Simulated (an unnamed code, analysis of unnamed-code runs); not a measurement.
# The hydrogen interstitial H_i (antibonding, by As) in AlAs (F-43m) at charge +1

Wanted: the geometry of H_i (antibonding, by As) at charge +1 in AlAs (F-43m), and the states that it brings. We take a cell of 54 host atoms with 1 H put in.

Calculated with the unnamed code; plane-wave PAW DFT, PBE; relaxation and single points of a defect supercell at fixed charge in a uniform background.

**1. Starting point**

The cell holds 55 atoms: 27 Al, 27 As and 1 H. Cell: a = 12.150 Å, b = 12.150 Å, c = 12.150 Å, α = 60.0°, β = 60.0°, γ = 60.0°. It derives from AlAs (space group F-43m). Nearest the centre at fractional (0.469, 0.469, 0.261): H55 at 0.00 Å, As28 at 1.54 Å, Al33 at 2.45 Å, Al45 at 2.45 Å, Al27 at 2.45 Å, As32 at 2.93 Å, As44 at 2.93 Å, As26 at 2.93 Å. The cell carries charge +1.

As a file:

```xyz
55
Lattice="0.0000 8.5915 8.5915 8.5915 0.0000 8.5915 8.5915 8.5915 0.0000" Properties=species:S:1:pos:R:3 pbc="T T T"
Al    0.0000    0.0000    0.0000
As    1.4319    1.4319    1.4319
Al    2.8638    2.8638    0.0000
As    4.2957    4.2957    1.4319
Al    5.7276    5.7276    0.0000
As    7.1596    7.1596    1.4319
Al    2.8638    0.0000    2.8638
As    4.2957    1.4319    4.2957
Al    5.7276    2.8638    2.8638
As    7.1596    4.2957    4.2957
Al    8.5915    5.7276    2.8638
As   10.0234    7.1596    4.2957
Al    5.7276    0.0000    5.7276
As    7.1596    1.4319    7.1596
Al    8.5915    2.8638    5.7276
As   10.0234    4.2957    7.1596
Al   11.4553    5.7276    5.7276
As   12.8872    7.1596    7.1596
Al    0.0000    2.8638    2.8638
As    1.4319    4.2957    4.2957
Al    2.8638    5.7276    2.8638
As    4.2957    7.1596    4.2957
Al    5.7276    8.5915    2.8638
As    7.1596   10.0234    4.2957
Al    2.8638    2.8638    5.7276
As    4.2957    4.2957    7.1596
Al    5.7276    5.7276    5.7276
As    7.1596    7.1596    7.1596
Al    8.5915    8.5915    5.7276
As   10.0234   10.0234    7.1596
Al    5.7276    2.8638    8.5915
As    7.1596    4.2957   10.0234
Al    8.5915    5.7276    8.5915
As   10.0234    7.1596   10.0234
Al   11.4553    8.5915    8.5915
As   12.8872   10.0234   10.0234
Al    0.0000    5.7276    5.7276
As    1.4319    7.1596    7.1596
Al    2.8638    8.5915    5.7276
As    4.2957   10.0234    7.1596
Al    5.7276   11.4553    5.7276
As    7.1596   12.8872    7.1596
Al    2.8638    5.7276    8.5915
As    4.2957    7.1596   10.0234
Al    5.7276    8.5915    8.5915
As    7.1596   10.0234   10.0234
Al    8.5915   11.4553    8.5915
As   10.0234   12.8872   10.0234
Al    5.7276    5.7276   11.4553
As    7.1596    7.1596   12.8872
Al    8.5915    8.5915   11.4553
As   10.0234   10.0234   12.8872
Al   11.4553   11.4553   11.4553
As   12.8872   12.8872   12.8872
H     6.2682    6.2682    8.0510
```

Known beforehand: the electronic dielectric constant, 9.51, and the static one, 11.54, computed on the host (DFPT, PBEsol, on the r2SCAN cell), and a cell off the functional's own equilibrium shifts the ionic part.

The cell's shortest repeat is 12.2 Å.

**2. Relaxation, PBE**

Each atom starts 0.05 Å or so off its site in a random direction: a symmetric start keeps its symmetry, and would miss off-centre moves and Jahn–Teller distortions. Forces are taken at the zone centre alone. The cell holds 1 electron fewer than the neutral one, with a uniform background that keeps it neutral on the whole.

File qp1.relax_smeared/input.yaml:

```yaml
crystal:
  lattice:
    - [0.0, 2.86382453, 2.86382453]
    - [2.86382453, 0.0, 2.86382453]
    - [2.86382453, 2.86382453, 0.0]
  atoms:
    - { symbol: Al, position: [0.0, 0.0, 0.0] }
    - { symbol: As, position: [0.25, 0.25, 0.25] }
  supercell: [3, 3, 3]
  defects:
    - { interstitial: { symbol: H, position: [0.468545, 0.468545, 0.261033] } }
total_charge: 1
basis:
  ecutwfc: 420
  xc_grid: 2
hamiltonian:
  xc: pbe
  pseudopotentials: { kind: paw, paw: { folder: soft_1 } }
kpoints:
  mp_grid: { grid: [1, 1, 1] }
scf:
  occupations: { method: fermi_dirac, width: 0.01 }
  max_iter: 60
output:
  forces: true
  charged_corrections: { epsilon: 9.51, static_epsilon: 11.54 }
relax:
  f_tol: 0.01
  max_steps: 80
  random_displacement: { amplitude: 0.05, seed: 6106 }
checkpoint:
  write: "../qp1.relax_smeared.run"
  compress: false
  write_wavefunctions: true
  write_every: 100000
```

Launch:

```
dft run input.yaml --threads 4 --pin off --max-ram 7536MiB --backend cpu --events-out ev --progress --plain --runs-dir out
```

Numbers of over 12 decimals in the logs are rounded to 6 here.

Log:

```text
[... repeated set-up lines and file paths are left out, and long positions are rounded to six places ...]
Engine: dft, aarch64-unknown-linux-gnu
Pseudopotentials: kind: paw
Pseudopotential: Al, paw, valence charge 3, recommended cutoff 420 eV (normal), soft_1/Al.paw
Pseudopotential: As, paw, valence charge 15, recommended cutoff 420 eV (normal), soft_1/As.paw
Pseudopotential: H, paw, valence charge 1, recommended cutoff 420 eV (normal), soft_1/H.paw
Functional definition: PBE
  parameter kappa = 0.804
  parameter beta = 0.066725
  exchange = pbe_x(kappa = kappa, mu = beta*pi^2/3)
  correlation = pbe_c(beta = beta)
Crystal: 55 atoms, lattice volume = 1268.332 Å³
Basis set: ecut = 420 eV, 24933 PW (Γ), exchange–correlation on 180×180×180 points (8 copies of the dense FFT grid, shifted against one another)
Bands: 298, of which v1, the nominal top of the filled ones, is band 243 counted from 1 (242 counted from 0)
Symmetry: 1 space group operations
k-points: 1
Non-local potential: Al, projectors of the file, l = 0: 2, l = 1: 2, l = 2: 1
Non-local potential: As, projectors of the file, l = 0: 2, l = 1: 2, l = 2: 3, l = 3: 1
Non-local potential: H, projectors of the file, l = 0: 2, l = 1: 1
PAW form: soft (Blöchl's): semilocal exchange-correlation on the pseudo side does not see the compensation charge
PAW one-centre angular grid: Al, 110 points (default); XC on 64 Gauss nodes
PAW one-centre angular grid: As, 590 points (default); XC on 64 Gauss nodes
PAW one-centre angular grid: H, 110 points (default); XC on 64 Gauss nodes
Initial density: superposition of atomic densities (chi_scale 0.1, normalization cell, long waves kept (reshape's long-wave potential 0.02 eV rms))
Initial wavefunctions: pseudopotential atomic-orbital guess
Functional: x = pbe(κ = 0.804, μ = 0.219515), c = pbe(β = 0.066725)
SCF iter   1: F=—  HF=-145669.441926 eV  |F-HF|=—  |Δ(HF+E_count)|=         —  Δρ=4.00e-2  dr2=2.84e1  ethr=3.10e-3  ⟨swp⟩=5.0  Hψ=1035  notcnv=0  defer=38
preconditioner: auto → Resta (q_TF=auto, 2.325 Å⁻¹)  ε∞=4.5  [insulator: Δε(μ)=1.362 eV  Ē_g=8.227 eV  σ=0.010 eV  W_gap=1.00  n_scr=282 (ndim 8)  ℏωp=15.3 eV  f_vac=0.000  D(μ)=0.00/eV (n_scr^D=0)  ε∞_Penn≈4.5]
SCF iter   2: F=—  HF=-145664.681056 eV  |F-HF|=—  |Δ(HF+E_count)|=    4.76e0  Δρ=2.36e-2  dr2=8.68e0  ethr=3.10e-3  ⟨swp⟩=3.0  Hψ=391  notcnv=0  defer=48
SCF iter   3: F=—  HF=-145663.153703 eV  |F-HF|=—  |Δ(HF+E_count)|=    1.53e0  Δρ=4.27e-3  dr2=3.48e-1  ethr=1.79e-3  ⟨swp⟩=4.0  Hψ=496  notcnv=0  defer=48
SCF iter   4: F=—  HF=-145663.014859 eV  |F-HF|=—  |Δ(HF+E_count)|=   1.39e-1  Δρ=2.05e-3  dr2=6.85e-2  ethr=7.16e-5  ⟨swp⟩=3.0  Hψ=595  notcnv=0  defer=48
SCF iter   5: F=—  HF=-145663.079518 eV  |F-HF|=—  |Δ(HF+E_count)|=   6.47e-2  Δρ=5.71e-4  dr2=6.42e-3  ethr=1.41e-5  ⟨swp⟩=4.0  Hψ=371  notcnv=0  defer=48
SCF iter   6: F=—  HF=-145663.091294 eV  |F-HF|=—  |Δ(HF+E_count)|=   1.18e-2  Δρ=1.33e-4  dr2=3.41e-4  ethr=1.32e-6  ⟨swp⟩=3.0  Hψ=366  notcnv=0  defer=48
SCF iter   7: F=—  HF=-145663.091999 eV  |F-HF|=—  |Δ(HF+E_count)|=   7.05e-4  Δρ=3.51e-5  dr2=2.85e-5  ethr=7.02e-8  ⟨swp⟩=2.0  Hψ=548  notcnv=0  defer=48
SCF iter   8: F=—  HF=-145663.092017 eV  |F-HF|=—  |Δ(HF+E_count)|=   1.83e-5  Δρ=1.07e-5  dr2=2.28e-6  ethr=5.14e-10  ⟨swp⟩=3.0  Hψ=1280  notcnv=0
SCF iter   9: F=-145663.092018 eV  HF=-145663.092018 eV  |F-HF|=5.48e-7  |Δ(HF+E_count)|=   4.82e-7  Δρ=4.41e-6  dr2=4.37e-7  ethr=4.70e-10  ⟨swp⟩=4.0  Hψ=1031  notcnv=0
SCF 1 converged in 9 iterations: F = -145663.092018 eV  dr2 = 4.37e-7
  greatest PAW one-centre occupation: 0.999 electrons in one spin orbital (limit 2), on the As atom at site 27 (counted from 0), in its partial waves of l = 2
relax step   1: F+E_penalty+E_count = -145663.09201833 eV  Δ(F+E_penalty+E_count) = +0.000e0 eV  max|allowed force component| = 1.550e0 eV/Å  Δτ_max = 0.0000 Å  (9 SCF iters, dr2 threshold 2.50e-6 eV, accepted)
[... the SCF cycles and remarks between the steps are left out from here to the last step ...]
relax step   2: F+E_penalty+E_count = -145664.17951757 eV  Δ(F+E_penalty+E_count) = -1.087e0 eV  max|allowed force component| = 6.882e-1 eV/Å  Δτ_max = 0.1765 Å  (5 SCF iters, dr2 threshold 1.00e-4 eV, accepted)
relax step   3: F+E_penalty+E_count = -145664.32956875 eV  Δ(F+E_penalty+E_count) = -1.501e-1 eV  max|allowed force component| = 4.126e-1 eV/Å  Δτ_max = 0.1029 Å  (5 SCF iters, dr2 threshold 2.96e-5 eV, accepted)
relax step   4: F+E_penalty+E_count = -145664.45357877 eV  Δ(F+E_penalty+E_count) = -1.240e-1 eV  max|allowed force component| = 1.858e-1 eV/Å  Δτ_max = 0.1945 Å  (5 SCF iters, dr2 threshold 3.36e-5 eV, accepted)
relax step   5: F+E_penalty+E_count = -145664.50987342 eV  Δ(F+E_penalty+E_count) = -5.629e-2 eV  max|allowed force component| = 2.418e-1 eV/Å  Δτ_max = 0.1652 Å  (6 SCF iters, dr2 threshold 7.01e-6 eV, accepted)
relax step   6: F+E_penalty+E_count = -145664.56770422 eV  Δ(F+E_penalty+E_count) = -5.783e-2 eV  max|allowed force component| = 3.222e-1 eV/Å  Δτ_max = 0.1951 Å  (6 SCF iters, dr2 threshold 1.19e-5 eV, accepted)
relax step   7: F+E_penalty+E_count = -145664.58960248 eV  Δ(F+E_penalty+E_count) = -2.190e-2 eV  max|allowed force component| = 5.865e-2 eV/Å  Δτ_max = 0.1559 Å  (4 SCF iters, dr2 threshold 1.00e-4 eV, accepted)
relax step   8: F+E_penalty+E_count = -145664.58964746 eV  Δ(F+E_penalty+E_count) = -4.497e-5 eV  max|allowed force component| = 5.781e-2 eV/Å  Δτ_max = 0.0000 Å  (4 SCF iters, accepted)
relax step   9: F+E_penalty+E_count = -145664.57476983 eV  Δ(F+E_penalty+E_count) = +1.488e-2 eV  max|allowed force component| = 1.264e-1 eV/Å  Δτ_max = 0.1101 Å  (7 SCF iters, dr2 threshold 2.09e-7 eV, rejected (line search))
SCF iter   1: F=—  HF=-145664.592663 eV  |F-HF|=—  |Δ(HF+E_count)|=         —  Δρ=9.93e-4  dr2=8.84e-3  ethr=1.89e-5  ⟨swp⟩=6.0  Hψ=796  notcnv=0  defer=39
SCF iter   2: F=—  HF=-145664.592841 eV  |F-HF|=—  |Δ(HF+E_count)|=   1.78e-4  Δρ=5.57e-4  dr2=2.99e-3  ethr=1.82e-6  ⟨swp⟩=2.0  Hψ=423  notcnv=0  defer=47
SCF iter   3: F=—  HF=-145664.593185 eV  |F-HF|=—  |Δ(HF+E_count)|=   3.44e-4  Δρ=7.05e-5  dr2=8.93e-5  ethr=6.14e-7  ⟨swp⟩=2.0  Hψ=500  notcnv=0  defer=47
SCF iter   4: F=—  HF=-145664.593480 eV  |F-HF|=—  |Δ(HF+E_count)|=   2.94e-4  Δρ=2.36e-5  dr2=1.20e-5  ethr=1.84e-8  ⟨swp⟩=2.0  Hψ=494  notcnv=0  defer=47
SCF iter   5: F=—  HF=-145664.593479 eV  |F-HF|=—  |Δ(HF+E_count)|=   3.10e-7  Δρ=1.00e-5  dr2=2.09e-6  ethr=2.46e-9  ⟨swp⟩=2.0  Hψ=494  notcnv=0  defer=47
SCF iter   6: F=—  HF=-145664.593480 eV  |F-HF|=—  |Δ(HF+E_count)|=   1.17e-6  Δρ=3.55e-6  dr2=2.54e-7  ethr=4.31e-10  ⟨swp⟩=2.0  Hψ=494  notcnv=0  defer=47
SCF iter   7: F=-145664.593481 eV  HF=-145664.593481 eV  |F-HF|=1.75e-8  |Δ(HF+E_count)|=   2.65e-7  Δρ=1.01e-6  dr2=1.83e-8  ethr=2.06e-11  ⟨swp⟩=4.0  Hψ=1028  notcnv=0
SCF 10 converged in 7 iterations: F = -145664.593481 eV  dr2 = 1.83e-8
relax step  10: F+E_penalty+E_count = -145664.59348069 eV  Δ(F+E_penalty+E_count) = -3.833e-3 eV  max|allowed force component| = 9.001e-3 eV/Å  Δτ_max = 0.0353 Å  (7 SCF iters, accepted)
NSCF: frozen V_eff on 1 k-points
the band table was solved once a step of the walk had ended and its energy, with any forces and stress, was formed, with the checks that follow a solve (1173 applications of the Hamiltonian). They found nothing against the state; [...]
SCF converged after 7 iterations
Free energy (F): -145664.593481 eV
Harris-Foulkes:  -145664.593481 eV  (|F-HF|=1.75e-8)
Internal energy: -145664.593481 eV  (E = F + TS)
E sigma→0 (E₀):  -145664.593481 eV
Fermi energy:    6.540505 eV
--- Per-component energies (eV) ---
  E_band       = -7392.572486
  E_kinetic    = 3279.973281
  E_local      = -65272.876256  (includes V_loc(G=0)·N_el)
  E_nonlocal   = -10352.227401
  E_hartree    = 35436.276837
  E_xc         = -2921.219584
  E_vxc        = -2782.713001  (∫ρ·V_xc dr)
  E_paw        = -67043.606569  (= ΣΔE_a)
  E_vpaw       = -3137.282982  (= ΣTr[D̂ρ^β])
  E_aug_tail   = -0.001114  (compensation charges beyond the density's cutoff)
  E_ewald      = -38790.912674
  E_smearing   = -0.000000  (= −TS)
  E_closure    = -0.000000  (closes the sum)
  E_deformation_potential = 12.268912  (in the stress; not in F)
  Σ components = -145664.593481   (vs F -145664.593481, Δ=0.00e0)
--- Forces (eV/Å), atoms counted from 1 ---
  atom   1  Al    -0.00067342     0.00038864    -0.00171563
  atom   2  As     0.00107461    -0.00016292    -0.00097823
  [... 23 atoms left out ...]
  atom  26  As     0.00045847     0.00244140     0.00064788
  atom  27  Al     0.00009893    -0.00236918    -0.00058736
  atom  28  As    -0.00544361    -0.00503437     0.00900091
  [... 3 atoms left out ...]
  atom  32  As    -0.00328330     0.00466696    -0.00282348
  atom  33  Al    -0.00035013    -0.00211358    -0.00026736
  [... 9 atoms left out ...]
  atom  43  Al     0.00096526    -0.00200836     0.00040170
  atom  44  As     0.00118923    -0.00125284    -0.00142537
  atom  45  Al     0.00023767    -0.00024728     0.00034035
  [... 3 atoms left out ...]
  atom  49  Al    -0.00109099    -0.00172955    -0.00139032
  [... 5 atoms left out ...]
  atom  55  H      0.00719152     0.00476427    -0.00642871
  max |Σ_I F_I| component: 9.34e-6 eV/Å
--- Charged-cell corrections in eV (Makov–Payne, q = +1.000 e, ε = 11.540) ---
  F (periodic)     = -145664.593481  (uncorrected; the corrections below are reported, never added to it)
  E_corr1          = +0.166473  (monopole, q²α_M/2εL)
  F Makov-Payne    = -145664.427007  (F + E_corr1; no measured alignment; for a localised charge, not one spread in a band: unchecked)
  no potential alignment in this run, which stands beside a crystal: run the host's input off dft write-host-input, and read the two finished runs by dft place-levels (neither reads a slab, a wire or a sheet, whose cell leaves a vacuum)
--- Band table (eV) ---
  k-point 0: bands = ["-28.8732", "-28.8169", "-28.8168", "-28.7514", [... 290 left out ...] "10.8122", "10.8490", "11.9442", "11.9812"]
--- Relaxed structure (10 steps of the walk, 9 accepted, 0 SCFs on fresh bases) ---
  F+E_penalty+E_count = -145664.59348069 eV   max|allowed force component| = 9.001e-3 eV/Å
  atoms:
    - { symbol: Al, position: [-0.001568, -0.001600, 0.004912] }
    - { symbol: As, position: [0.083101, 0.082997, 0.085350] }
    [... 23 atoms left out ...]
    - { symbol: As, position: [0.414932, 0.414888, 0.080672] }
    - { symbol: Al, position: [0.328306, 0.328240, 0.329588] }
    - { symbol: As, position: [0.439134, 0.439025, 0.350253] }
    [... 3 atoms left out ...]
    - { symbol: As, position: [0.414911, 0.757103, 0.080619] }
    - { symbol: Al, position: [0.328345, 0.681344, 0.329547] }
    [... 9 atoms left out ...]
    - { symbol: Al, position: [0.666568, 0.330706, 0.003793] }
    - { symbol: As, position: [0.757181, 0.414853, 0.080647] }
    - { symbol: Al, position: [0.681453, 0.328223, 0.329575] }
    [... 3 atoms left out ...]
    - { symbol: Al, position: [0.666548, 0.666475, 0.003782] }
    [... 5 atoms left out ...]
    - { symbol: H, position: [0.490290, 0.489954, 0.197214] }
```

Elapsed: 71 s, on 4 threads of Arm Neoverse V2, shared host; peak memory 1.6 GiB.

Step by step:

| step | energy less that of the first step (eV) | largest force component (eV/Å) |
| --- | --- | --- |
| 1 | 0.0000 | 1.5497 |
| 2 | -1.0875 | 0.6882 |
| 3 | -1.2376 | 0.4126 |
| 4 | -1.3616 | 0.1858 |
| 5 | -1.4179 | 0.2418 |
| 6 | -1.4757 | 0.3222 |
| 7 | -1.4976 | 0.0587 |
| 8 | -1.4976 | 0.0578 |
| 9 | -1.4828 | 0.1264 |
| 10 | -1.5015 | 0.0090 |

Relaxation step 9 was tried and not accepted.

The atoms that moved most (Å, from the sites as typed, ahead of the random displacement, the mean shift of all atoms taken out):

| atom | dx | dy | dz | length |
| --- | --- | --- | --- | --- |
| As28 | -0.386 | -0.386 | 0.385 | 0.668 |
| H55 | -0.372 | -0.369 | 0.371 | 0.642 |
| Al29 | 0.277 | 0.278 | -0.277 | 0.480 |
| Al45 | -0.083 | 0.087 | 0.083 | 0.146 |
| Al27 | -0.083 | -0.083 | -0.087 | 0.146 |
| Al33 | 0.086 | -0.083 | 0.083 | 0.146 |
| As32 | 0.031 | -0.046 | 0.046 | 0.072 |
| As44 | -0.046 | 0.031 | 0.046 | 0.072 |

The largest force component ends at 0.0090 eV/Å, within the tolerance of 0.01 eV/Å. The energy fell by 1.50 eV, counted from the randomly displaced start.

Neighbours of H55 at the end:

| atom | distance (Å) |
| --- | --- |
| As28 | 1.518 |
| As44 | 2.664 |
| As26 | 2.664 |
| As32 | 2.666 |
| Al45 | 2.802 |
| Al27 | 2.804 |
| Al33 | 2.804 |
| Al43 | 3.037 |
| Al49 | 3.038 |
| Al31 | 3.040 |

(Continued in part 2 of 2.)

[Logs are printed without paths, hosts, clocks, repeated set-up lines and the standing remarks that a program may print on its own settings, such as how far it seeks lower states.]

[Hosts, paths, dates, database ids (printed as entryN), source tags and the programs' standing remarks are cut or masked in the printed files.]

[A defect's name tells the site on which it was built; relaxed atoms can leave that site.]

[For some hosts the program warned that the k-mesh of the response run may be too coarse for force constants and the static dielectric constant; such warnings are not shown here.]
